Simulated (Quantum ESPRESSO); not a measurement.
## BP (F-43m): modes at Γ and the response to a field

Aim: the zone-centre modes of BP (F-43m).

Program: Quantum ESPRESSO 7.5. Level of theory: DFT LDA, scalar-relativistic, plane waves, PseudoDojo norm-conserving pseudopotentials. Results are calculated unless marked as measured.

Experimental background.

“Thermal expansion coefficients of high thermal conducting BAs and BP materials” (2019, arxiv:1906.04101) reports for BP, zinc blende, by single-crystal XRD (Mo K-alpha) (metal-flux-grown single crystal, 100 K): lattice constant a (cubic a at 100 K) 4.5383 ± 0.0008 Å.

For BP, zinc blende (synthetic BP; powder or crystal not specified, 300 K), “Boron phosphide under pressure: in situ study by Raman scattering and X-ray diffraction” (2015, arxiv:1505.05714) gives, by Raman scattering, 514.5 nm, backscattering: Raman mode (TO at Gamma (T2), ambient spectrum) 794 cm⁻¹ [very weak band; the pressure fit in the same paper quotes about 797 cm-1].

## Step 1: Starting point

It takes space group F-43m (No. 216, cubic). Conventional cell: a = 4.538 Å, b = 4.538 Å, c = 4.538 Å, α = 90.00°, β = 90.00°, γ = 90.00°. B has 4 P at 1.97 Å nearest. Nearest to P lie 4 B at 1.97 Å. Farther neighbours are not listed.

## Step 2: A first look

Before anything dear is run, a loose run with smearing shows whether this is a metal and how far the cell is from rest.

probe.in reads:

```
&control
   calculation = 'scf'
   prefix = 'x'
   outdir = './tmp'
   pseudo_dir = './pseudo'
   tprnfor = .true.
   tstress = .true.
   verbosity = 'high'
/
&system
   ibrav = 0
   nat = 2
   ntyp = 2
   ecutwfc = 84.0
   occupations = 'smearing'
   smearing = 'gaussian'
   degauss = 0.01
/
&electrons
   conv_thr = 1.0d-07
   mixing_beta = 0.7
   electron_maxstep = 100
/
ATOMIC_SPECIES
 B      10.8100  B.upf
 P      30.9738  P.upf
CELL_PARAMETERS angstrom
    -2.269000000    0.000000000    2.269000000
     0.000000000    2.269000000    2.269000000
    -2.269000000    2.269000000    0.000000000
ATOMIC_POSITIONS crystal
 B      0.000000000   0.000000000   0.000000000
 P      0.250000000   0.250000000   0.250000000
K_POINTS automatic
 6 6 6 0 0 0
```

The run is started by

```bash
> OMP_NUM_THREADS=1 mpirun -n 4 pw.x -nk 4 -in probe.in > probe.out
```

Log:

```text
[banners, grids, parts of the stress and lines that vanish by symmetry left out]
Program PWSCF v.7.5
     Message from routine setup:
     using ibrav=0 with symmetry is DISCOURAGED, use correct ibrav instead
[...]
kinetic-energy cutoff     =      84.0000  Ry
     charge density cutoff     =     336.0000  Ry
     scf convergence threshold =      1.0E-07
[...]
Exchange-correlation= SLA  PW   NOGX NOGC
                           (   1   4   0   0   0   0   0)
[...]
24 Sym. Ops. (no inversion) found
[...]
(     0          1          0      )
                  (     0          0          1      )
[...]
(  0.0000000  1.0000000  0.0000000 )
                  ( -0.0000000 -0.0000000  1.0000000 )
[...]
(     1          0         -1      )
                  (     0          0         -1      )
[...]
(  0.0000000  1.0000000  0.0000000 )
[...]
(    -1          0          1      )
                  (    -1          0          0      )
[...]
( -0.0000000 -0.0000000  1.0000000 )
                  (  0.0000000 -1.0000000 -0.0000000 )
[...]
number of k points=    16  Gaussian smearing, width (Ry)=  0.0100
[...]
End of self-consistent calculation
[...]
the Fermi energy is     9.6463 ev
!    total energy              =     -19.88983981 Ry
[...]
convergence has been achieved in   6 iterations
[...]
atom    1 type  1   force =     0.00000000   -0.00000000    0.00000000
     atom    2 type  2   force =    -0.00000000    0.00000000   -0.00000000
[...]
Total force =     0.000000     Total SCF correction =     0.000000
[...]
total   stress  (Ry/bohr**3)                   (kbar)     P=      -54.31
[...]
XML data file, charge density, pseudopotentials, collected wavefunctions

   JOB DONE.
```

Elapsed: 1.7 s, on 4 MPI ranks of Arm Neoverse V1, shared host; 6.6 s of CPU time.

Read from the output:

* volume per atom: 11.68 Å³
* pressure: -5.431 GPa
* gap on the k-mesh: 1.315 eV

A gap of 1.3 eV opens on this mesh, so the crystal is taken as an insulator; the start stands at -5.4 GPa.

## Step 3: Relaxing the cell and atoms

The relaxation runs at a cutoff a fifth above that of the response, since stress converges more slowly with the basis than frequencies do. Forces and stress are brought to rest with tight thresholds.

relax.in reads:

```
&control
   calculation = 'vc-relax'
   prefix = 'x'
   outdir = './tmp'
   pseudo_dir = './pseudo'
   tprnfor = .true.
   tstress = .true.
   forc_conv_thr = 2.0d-05
   etot_conv_thr = 1.0d-07
   nstep = 40
/
&system
   ibrav = 0
   nat = 2
   ntyp = 2
   ecutwfc = 101
   occupations = 'fixed'
   nbnd = 6
/
&electrons
   conv_thr = 1.0d-11
   mixing_beta = 0.7
   electron_maxstep = 100
/
&ions
/
&cell
   press_conv_thr = 0.2
/
ATOMIC_SPECIES
 B      10.8100  B.upf
 P      30.9738  P.upf
CELL_PARAMETERS angstrom
    -2.269000000    0.000000000    2.269000000
     0.000000000    2.269000000    2.269000000
    -2.269000000    2.269000000    0.000000000
ATOMIC_POSITIONS crystal
 B      0.000000000   0.000000000   0.000000000
 P      0.250000000   0.250000000   0.250000000
K_POINTS automatic
 10 10 10 0 0 0
```

The run is started by

```bash
> OMP_NUM_THREADS=1 mpirun -n 4 pw.x -nk 4 -in relax.in > relax.out
```

Log:

```text
[banners, grids, parts of the stress and lines that vanish by symmetry left out]
[banner, memory and clock lines left out]
Program PWSCF v.7.5

[...]
kinetic-energy cutoff     =     101.0000  Ry
     charge density cutoff     =     404.0000  Ry
     scf convergence threshold =      1.0E-11
[...]
energy convergence thresh.=      1.0E-07
     force convergence thresh. =      2.0E-05
     press convergence thresh. =      2.0E-01
     Exchange-correlation= SLA  PW   NOGX NOGC
                           (   1   4   0   0   0   0   0)
[...]
24 Sym. Ops. (no inversion) found
[...]
number of k points=    47
[...]
End of self-consistent calculation
[...]
highest occupied, lowest unoccupied level (ev):     9.0220   10.2231
!    total energy              =     -19.89112472 Ry
[...]
convergence has been achieved in  10 iterations
[...]
atom    1 type  1   force =    -0.00000000    0.00000000   -0.00000000
     atom    2 type  2   force =     0.00000000   -0.00000000    0.00000000
     Total force =     0.000000     Total SCF correction =     0.000000
[...]
total   stress  (Ry/bohr**3)                   (kbar)     P=      -55.50
[...]
number of bfgs steps    =   0
[...]
CELL_PARAMETERS (angstrom)
[...]
ATOMIC_POSITIONS (crystal)
B               -0.0000000000       -0.0000000000        0.0000000000
P                0.2500000000        0.2500000000        0.2500000000
[...]
New effective cutoffs (rho, wfc):  409.23  102.91
[...]
End of self-consistent calculation
[...]
highest occupied, lowest unoccupied level (ev):     9.4088   10.5781
!    total energy              =     -19.89211472 Ry
[...]
convergence has been achieved in   7 iterations
[...]
atom    1 type  1   force =    -0.00000000   -0.00000000    0.00000000
     atom    2 type  2   force =     0.00000000    0.00000000   -0.00000000
     Total force =     0.000000     Total SCF correction =     0.000000
[...]
total   stress  (Ry/bohr**3)                   (kbar)     P=       -9.35
[...]
number of bfgs steps    =   1
[...]
CELL_PARAMETERS (angstrom)
[...]
ATOMIC_POSITIONS (crystal)
B                0.0000000000       -0.0000000000        0.0000000000
P                0.2500000000        0.2500000000        0.2500000000
[...]
New effective cutoffs (rho, wfc):  410.78  103.30
[...]
End of self-consistent calculation
[...]
highest occupied, lowest unoccupied level (ev):     9.4868   10.6497
!    total energy              =     -19.89214105 Ry
[...]
convergence has been achieved in   9 iterations
[...]
atom    1 type  1   force =     0.00000000    0.00000000   -0.00000000
     atom    2 type  2   force =    -0.00000000   -0.00000000    0.00000000
     Total force =     0.000000     Total SCF correction =     0.000000
[...]
total   stress  (Ry/bohr**3)                   (kbar)     P=        0.45
[...]
number of bfgs steps    =   2
[...]
CELL_PARAMETERS (angstrom)
[...]
ATOMIC_POSITIONS (crystal)
B               -0.0000000000       -0.0000000000        0.0000000000
P                0.2500000000        0.2500000000        0.2500000000
[...]
New effective cutoffs (rho, wfc):  410.71  103.29
[...]
End of self-consistent calculation
[...]
highest occupied, lowest unoccupied level (ev):     9.4832   10.6464
!    total energy              =     -19.89214111 Ry
[...]
convergence has been achieved in   6 iterations
[...]
atom    1 type  1   force =     0.00000000    0.00000000    0.00000000
     atom    2 type  2   force =    -0.00000000    0.00000000   -0.00000000
     Total force =     0.000000     Total SCF correction =     0.000000
[...]
total   stress  (Ry/bohr**3)                   (kbar)     P=       -0.00
[...]
bfgs converged in   4 scf cycles and   3 bfgs steps
[...]
End of BFGS Geometry Optimization
     Final enthalpy           =     -19.8921411072 Ry
     File ./tmp/x.bfgs deleted, as requested
[...]
CELL_PARAMETERS (angstrom)
[...]
ATOMIC_POSITIONS (crystal)
B               -0.0000000000       -0.0000000000        0.0000000000
P                0.2500000000        0.2500000000        0.2500000000
[...]
Final scf calculation at the relaxed structure.
[...]
kinetic-energy cutoff     =     101.0000  Ry
     charge density cutoff     =     404.0000  Ry
     scf convergence threshold =      1.0E-13
[...]
press convergence thresh. =      2.0E-01
     Exchange-correlation= SLA  PW   NOGX NOGC
                           (   1   4   0   0   0   0   0)
[...]
24 Sym. Ops. (no inversion) found
[...]
number of k points=    47
[...]
c_bands:  1 eigenvalues not converged
     c_bands:  1 eigenvalues not converged
     c_bands:  1 eigenvalues not converged
     c_bands:  1 eigenvalues not converged
     c_bands:  1 eigenvalues not converged
[...]
End of self-consistent calculation
[...]
highest occupied, lowest unoccupied level (ev):     9.4832   10.6464
!    total energy              =     -19.89213972 Ry
[...]
convergence has been achieved in  10 iterations
[...]
atom    1 type  1   force =     0.00000000    0.00000000   -0.00000000
     atom    2 type  2   force =     0.00000000   -0.00000000   -0.00000000
     Total force =     0.000000     Total SCF correction =     0.000000
[...]
total   stress  (Ry/bohr**3)                   (kbar)     P=       -0.01
[...]
XML data file, charge density, pseudopotentials, collected wavefunctions
```

It took 18 s on 4 MPI ranks; 73 s of CPU time.

Relaxation path:

| step | energy less that of the first step (eV) | largest force (eV/Å) | pressure (GPa) | volume (Å³) |
| --- | --- | --- | --- | --- |
| 1 | 0.0000 | 0.0000 | -5.55 | 23.36 |
| 2 | -0.0135 | 0.0000 | -0.93 | 22.71 |
| 3 | -0.0138 | 0.0000 | 0.04 | 22.58 |
| 4 | -0.0138 | 0.0000 | 0.00 | 22.59 |
| 5 | -0.0138 | 0.0000 | 0.00 | 22.59 |

| conventional cell, symmetrised | before | after | change |
| --- | --- | --- | --- |
| a (Å) | 4.538 | 4.487 | -1.1 % |
| b (Å) | 4.538 | 4.487 | -1.1 % |
| c (Å) | 4.538 | 4.487 | -1.1 % |
| volume (Å³/atom) | 11.68 | 11.29 | -3.3 % |

Final coordinates:

```xyz
2
Lattice="-2.2436 0.0000 2.2436 0.0000 2.2436 2.2436 -2.2436 2.2436 0.0000" Properties=species:S:1:pos:R:3 pbc="T T T"
B     0.0000    0.0000    0.0000
P    -1.1218    1.1218    1.1218
```

The last row of the table of steps is pw.x's closing run on a basis chosen anew for the final cell, so its energy can jump.

This step gave:

```yaml
volume_per_atom: 11.29 Å³
pressure: -0.001 GPa
gap_on_the_k_mesh: 1.163 eV
```

The volume changes by -3.3 % from the cell with which this run began.

## Step 4: Ground state

The response is built on this ground state, so it is converged far tighter than an energy would need. With a gap, occupations are fixed, which also allows the response to an electric field.

scf.in reads:

```
&control
   calculation = 'scf'
   prefix = 'x'
   outdir = './tmp'
   pseudo_dir = './pseudo'
   tprnfor = .true.
   tstress = .true.
/
&system
   ibrav = 0
   nat = 2
   ntyp = 2
   ecutwfc = 84.0
   occupations = 'fixed'
   nbnd = 6
/
&electrons
   conv_thr = 1.0d-12
   mixing_beta = 0.7
   electron_maxstep = 100
/
ATOMIC_SPECIES
 B      10.8100  B.upf
 P      30.9738  P.upf
CELL_PARAMETERS angstrom
    -2.243553682    0.000000000    2.243553682
     0.000000000    2.243553682    2.243553682
    -2.243553682    2.243553682    0.000000000
ATOMIC_POSITIONS crystal
 B      0.000000000   0.000000000   0.000000000
 P      0.250000000   0.250000000   0.250000000
K_POINTS automatic
 12 12 12 0 0 0
```

The run is started by

```bash
> OMP_NUM_THREADS=1 mpirun -n 4 pw.x -nk 4 -in scf.in > scf.out
```

Log:

```text
[banners, grids, parts of the stress and lines that vanish by symmetry left out]
[banner, memory and clock lines left out]
Program PWSCF v.7.5

[...]
kinetic-energy cutoff     =      84.0000  Ry
     charge density cutoff     =     336.0000  Ry
     scf convergence threshold =      1.0E-12
[...]
Exchange-correlation= SLA  PW   NOGX NOGC
                           (   1   4   0   0   0   0   0)
[...]
24 Sym. Ops. (no inversion) found
[...]
number of k points=    72
[...]
c_bands:  1 eigenvalues not converged
[...]
End of self-consistent calculation
[...]
highest occupied, lowest unoccupied level (ev):     9.4831   10.6405
!    total energy              =     -19.89214088 Ry
[...]
convergence has been achieved in  10 iterations
[...]
atom    1 type  1   force =    -0.00000000   -0.00000000    0.00000000
     atom    2 type  2   force =     0.00000000    0.00000000   -0.00000000
     Total force =     0.000000     Total SCF correction =     0.000000
[...]
total   stress  (Ry/bohr**3)                   (kbar)     P=       -0.10
[...]
XML data file, charge density, pseudopotentials, collected wavefunctions
```

Run time: 5.6 s. Hardware: 4 MPI ranks.

Numbers from this step:

- pressure: -0.01 GPa
- gap on the k-mesh: 1.157 eV

The cell stands at -0.01 GPa, close enough for phonons.

(Continued in part 2 of 2.)

[Host names and launcher messages were left out of these logs when they were recorded.]

[Logs are printed without paths, hosts, clocks, repeated set-up lines and the standing remarks that a program may print on its own settings, such as how far it seeks lower states.]

[Hosts, paths, dates, database ids (printed as entryN), source tags and the programs' standing remarks are cut or masked in the printed files.]
